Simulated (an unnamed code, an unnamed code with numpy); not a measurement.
# SnSeS: photoexcited carriers and the lattice, part 2 of 2

Aim: how do the phonons, stress and gap of SnSeS respond when electrons are lifted over the gap? The cell was relaxed beforehand at this level; its volume lies 5.4 % under that of the starting entry.

unnamed code; DFT PBEsol, scalar-relativistic, plane waves, PAW.

So far, gap on the ground-state mesh (eV): step 2 (tight relaxation) 0.879; step 3 (ground state, excited electrons 0 e/cell) 0.835. The relaxed cell has a = 3.734, c = 6.108 Å (conventional setting).

**5. Self-consistent run, excited carriers**

Input file input.yaml:

```yaml
crystal:
  lattice:
    - [3.73377552, -2.866e-07, 0.0]
    - [-1.8668875118, 3.2335445957, 0.0]
    - [0.0, 0.0, 6.1076933139]
  atoms:
    - { symbol: Sn, position: [0.3333333333, 0.6666666667, 0.0078451592] }
    - { symbol: Se, position: [0.0, 0.0, 0.7454971172] }
    - { symbol: S, position: [0.6666666667, 0.3333333333, 0.2466587236] }
kpoints:
  mp_grid: { grid: [12, 12, 6] }
hamiltonian:
  xc: pbesol
scf:
  occupations: { method: fermi_dirac, width: 0.026, conduction_electrons: 0.06 }
  n_extra_bands: 9
output:
  forces: true
  stress: true
  eigenvalues: true
  populations: true
```

Command:

```console
$ dft run input.yaml --threads 4 --pin off --max-ram 8192MiB --backend cpu --events-out ev --progress --plain --runs-dir out
```

Numbers of over 12 decimals in the logs are rounded to 6 here.

The program printed:

```text
[...]
Crystal: 3 atoms, lattice volume = 73.740 Å³
Basis set: ecut = 420 eV, 1449 PW (Γ), exchange–correlation on 50×50×90 points (8 copies of the dense FFT grid, shifted against one another)
Bands: 28, of which v1, the nominal top of the filled ones, is band 18 counted from 1 (17 counted from 0)
Symmetry: 6 space group operations
[...]
k-points: 100 of 864 (time reversal used)
[...]
k-point 2: bands = [... 14 lower, 6.1596, 6.1596, 7.0601, 7.0601, 9.3916, 10.3637, 11.8229, 11.8229, ... 6 higher]
  k-point 99: bands = [... 14 lower, 3.0288, 3.4155, 6.5311, 6.6906, 9.5932, 11.8210, 11.8783, 13.4876, ... 6 higher]
--- Löwdin populations: 3 sites ---
  site symbol       q [e]
     0     Sn     13.3245
     1     Se     16.2198
     2      S      6.3160
  spilling = 0.003882 (of n_electrons = 36.000000)
[key lines of the parts left out:]
SCF converged after 8 iterations
Free energy (F): -12259.932635 eV
Fermi energy:    7.612966 (holes 7.058951, electrons 8.166981) eV
P = ⅓ Tr σ = 0.2247 GPa (2.247 kbar)
```

It took 8.6 s on 4 threads of Intel Xeon Platinum 8375C at 2.90GHz (Ice Lake), shared host; peak memory 0.59 GiB; 28 s of CPU time.

Forces of up to 0.20 eV/Å remain, so this geometry is not at rest at this level.

**6. Phonons, excited electrons 0.06 e/cell**

Changes to input.yaml since step 5:

```diff
@@ -17,5 +17,5 @@
 output:
-  forces: true
-  stress: true
   eigenvalues: true
-  populations: true
+phonons:
+  method: fd
+  supercell: [1, 1, 1]
```

The program printed:

```text
[...]
Crystal: 3 atoms, lattice volume = 73.740 Å³
Basis set: ecut = 420 eV, 1449 PW (Γ), exchange–correlation on 50×50×90 points (8 copies of the dense FFT grid, shifted against one another)
Bands: 28, of which v1, the nominal top of the filled ones, is band 18 counted from 1 (17 counted from 0)
Symmetry: 6 space group operations
k-points: 100 of 864 (time reversal used)
[...]
k-point 99: bands = [... 14 lower, 3.0288, 3.4155, 6.5311, 6.6905, 9.5932, 11.8210, 11.8782, 13.4876, ... 6 higher]
[...]
ASR residual: 3.930e-4 → 0.000e0 eV/Å²; symmetrization residual: 1.958e-4 eV/Å²
  largest component of a force at the reference: 2.0e-1 eV/Å
  ASR residual per site (eV/Å²): 3.93e-4 1.68e-4 1.42e-4
  Γ frequencies (cm⁻¹): 0.00 0.00 0.00 127.91 127.91 184.97 184.97 210.94 299.39
[...]
[key lines of the parts left out:]
SCF converged after 11 iterations
Free energy (F): -12259.932635 eV
Fermi energy:    7.612927 (holes 7.058899, electrons 8.166956) eV
```

The job ended after 65 s (4 threads; peak memory 0.89 GiB; 3.6 min of CPU time).

**7. Self-consistent run, excited carriers**

input.yaml, the sections that differ from step 6:

```yaml
scf:
  occupations: { method: fermi_dirac, width: 0.026, conduction_electrons: 0.18 }
  n_extra_bands: 9
output:
  forces: true
  stress: true
  eigenvalues: true
  populations: true
# crystal, kpoints, hamiltonian: as in step 6
# phonons: removed
```

The program printed:

```text
[...]
Crystal: 3 atoms, lattice volume = 73.740 Å³
Basis set: ecut = 420 eV, 1449 PW (Γ), exchange–correlation on 50×50×90 points (8 copies of the dense FFT grid, shifted against one another)
Bands: 28, of which v1, the nominal top of the filled ones, is band 18 counted from 1 (17 counted from 0)
Symmetry: 6 space group operations
[...]
k-points: 100 of 864 (time reversal used)
[...]
k-point 2: bands = [... 14 lower, 6.1769, 6.1769, 6.9960, 6.9960, 9.3926, 10.3463, 11.8311, 11.8311, ... 6 higher]
  k-point 99: bands = [... 14 lower, 2.9989, 3.4010, 6.5073, 6.6608, 9.5836, 11.8101, 11.8786, 13.4904, ... 6 higher]
--- Löwdin populations: 3 sites ---
  site symbol       q [e]
     0     Sn     13.3490
     1     Se     16.1982
     2      S      6.3083
  spilling = 0.004012 (of n_electrons = 36.000000)
[key lines of the parts left out:]
SCF converged after 9 iterations
Free energy (F): -12259.779638 eV
Fermi energy:    7.641733 (holes 6.934894, electrons 8.348572) eV
P = ⅓ Tr σ = 0.7796 GPa (7.796 kbar)
```

The job ended after 8.2 s (4 threads; peak memory 0.59 GiB; 29 s of CPU time).

**8. Phonons, excited electrons 0.18 e/cell**

Changes to input.yaml since step 7:

```diff
@@ -17,5 +17,5 @@
 output:
-  forces: true
-  stress: true
   eigenvalues: true
-  populations: true
+phonons:
+  method: fd
+  supercell: [1, 1, 1]
```

The program printed:

```text
[...]
Crystal: 3 atoms, lattice volume = 73.740 Å³
Basis set: ecut = 420 eV, 1449 PW (Γ), exchange–correlation on 50×50×90 points (8 copies of the dense FFT grid, shifted against one another)
Bands: 28, of which v1, the nominal top of the filled ones, is band 18 counted from 1 (17 counted from 0)
Symmetry: 6 space group operations
k-points: 100 of 864 (time reversal used)
[...]
k-point 99: bands = [... 14 lower, 2.9989, 3.4010, 6.5072, 6.6608, 9.5835, 11.8101, 11.8786, 13.4904, ... 6 higher]
[...]
ASR residual: 3.322e-4 → 0.000e0 eV/Å²; symmetrization residual: 1.700e-4 eV/Å²
  largest component of a force at the reference: 5.0e-1 eV/Å
  ASR residual per site (eV/Å²): 3.32e-4 2.29e-4 1.34e-4
  Γ frequencies (cm⁻¹): 0.00 0.00 0.00 125.40 125.40 184.75 184.75 193.77 282.56
[...]
[key lines of the parts left out:]
SCF converged after 12 iterations
Free energy (F): -12259.779638 eV
Fermi energy:    7.641686 (holes 6.934836, electrons 8.348537) eV
```

Wall time 69 s (4 threads); peak memory 0.89 GiB.

**9. Self-consistent run, excited carriers**

input.yaml, the sections that differ from step 8:

```yaml
scf:
  occupations: { method: fermi_dirac, width: 0.026, conduction_electrons: 0.45 }
  n_extra_bands: 9
output:
  forces: true
  stress: true
  eigenvalues: true
  populations: true
# crystal, kpoints, hamiltonian: as in step 8
# phonons: removed
```

The program printed:

```text
[...]
Crystal: 3 atoms, lattice volume = 73.740 Å³
Basis set: ecut = 420 eV, 1449 PW (Γ), exchange–correlation on 50×50×90 points (8 copies of the dense FFT grid, shifted against one another)
Bands: 28, of which v1, the nominal top of the filled ones, is band 18 counted from 1 (17 counted from 0)
Symmetry: 6 space group operations
[...]
k-points: 100 of 864 (time reversal used)
[...]
k-point 2: bands = [... 14 lower, 6.1820, 6.1820, 6.9010, 6.9010, 9.3860, 10.3316, 11.8549, 11.8549, ... 6 higher]
  k-point 99: bands = [... 14 lower, 2.9503, 3.3779, 6.4528, 6.6022, 9.5670, 11.7930, 11.8754, 13.4965, ... 6 higher]
--- Löwdin populations: 3 sites ---
  site symbol       q [e]
     0     Sn     13.4044
     1     Se     16.1568
     2      S      6.2837
  spilling = 0.004306 (of n_electrons = 36.000000)
[key lines of the parts left out:]
SCF converged after 9 iterations
Free energy (F): -12259.335752 eV
Fermi energy:    7.701432 (holes 6.749694, electrons 8.653169) eV
P = ⅓ Tr σ = 2.2722 GPa (22.722 kbar)
```

The job ended after 8 s (4 threads; peak memory 0.6 GiB; 30 s of CPU time).

**10. Phonons, excited electrons 0.45 e/cell**

Changes to input.yaml since step 9:

```diff
@@ -17,5 +17,5 @@
 output:
-  forces: true
-  stress: true
   eigenvalues: true
-  populations: true
+phonons:
+  method: fd
+  supercell: [1, 1, 1]
```

The program printed:

```text
[...]
Crystal: 3 atoms, lattice volume = 73.740 Å³
Basis set: ecut = 420 eV, 1449 PW (Γ), exchange–correlation on 50×50×90 points (8 copies of the dense FFT grid, shifted against one another)
Bands: 28, of which v1, the nominal top of the filled ones, is band 18 counted from 1 (17 counted from 0)
Symmetry: 6 space group operations
k-points: 100 of 864 (time reversal used)
[...]
k-point 99: bands = [... 14 lower, 2.9503, 3.3778, 6.4527, 6.6021, 9.5670, 11.7929, 11.8753, 13.4964, ... 6 higher]
[...]
ASR residual: 3.185e-4 → 0.000e0 eV/Å²; symmetrization residual: 8.622e-5 eV/Å²
  largest component of a force at the reference: 9.9e-1 eV/Å
  ASR residual per site (eV/Å²): 2.43e-4 2.52e-4 3.19e-4
  Γ frequencies (cm⁻¹): 0.00 0.00 0.00 127.33 127.33 175.57 189.38 189.38 256.44
[...]
[key lines of the parts left out:]
SCF converged after 12 iterations
Free energy (F): -12259.335752 eV
Fermi energy:    7.701353 (holes 6.749597, electrons 8.653109) eV
```

Run time: 69 s. Hardware: 4 threads; peak memory 0.87 GiB.

**11. The series**

This step: DFT PBEsol, scalar-relativistic, plane waves, PAW (unnamed code with numpy post-processing).

At the cell of the ground state; adiabatic phonons, no LO-TO term. Series, by row:

```csv
x electrons a cell held in the conduction bands (e/cell),carriers (cm^-3),pressure change (GPa),gap between the band sets (eV),Fermi level - valence top (eV),largest force component (eV/Å),highest Γ mode (cm⁻¹),lowest optical Γ mode (cm⁻¹),lowest mode off Γ (cm⁻¹)
0,0,0,0.835,-,2.00e-4,309.7,139.8,-
0.06,8.14e20,0.224,0.8708,-,0.1987,299.4,127.9,-
0.18,2.44e21,0.778,0.9208,-,0.4983,282.6,125.4,-
0.45,6.10e21,2.271,0.9957,-,0.9913,256.4,127.3,-
```

Table of frequency by x electrons a cell held in the conduction bands:

```csv
x electrons a cell held in the conduction bands (e/cell),highest Γ mode (cm⁻¹),lowest optical Γ mode (cm⁻¹)
0.000,310,140
0.060,299,128
0.180,283,125
0.450,256,127
```

**12. Summary of results**

```yaml
x_electrons_a_cell_held_in_the_conduction_bands_e_cell_first_and_last: 0 and 0.45
carriers_cm_minus_3_first_and_last: 0 and 6.10e21
pressure_change_gpa_first_and_last: 0 and 2.271
gap_between_the_band_sets_ev_first_and_last: 0.835 and 0.9957
largest_force_component_ev_a_first_and_last: 2.00e-4 and 0.9913
highest_gamma_mode_cm_minus1_first_and_last: 309.7 and 256.4
lowest_optical_gamma_mode_cm_minus1_first_and_last: 139.8 and 127.3
```

In words: With 0.45 excited electrons a cell the highest zone-centre frequency falls by 17.2 %. The highest zone-centre frequency goes from 310 to 256 cm⁻¹ at the last point. At the last point the carriers raise the mean pressure on the clamped cell by 2.3 GPa. Frequencies are ranked by size, not followed by pattern, so where modes cross a single mode can soften far more than these figures show. In the members of the series only the zone centre was solved for the phonons. The ions stay at their ground-state places. The gap column is the Kohn–Sham value and leaves out the change in screened exchange among the carriers. Electrons and holes keep separate Fermi levels, as after a light pulse and before recombination. Spin–orbit coupling is left out, which can shift and split bands of the heavier elements.

[Launcher and loader lines and one remark on files are left out of these logs.]

[Logs are printed without paths, hosts, clocks, repeated set-up lines and the standing remarks that a program may print on its own settings, such as how far it seeks lower states.]

[Hosts, paths, dates, database ids (printed as entryN), source tags and the programs' standing remarks are cut or masked in the printed files.]
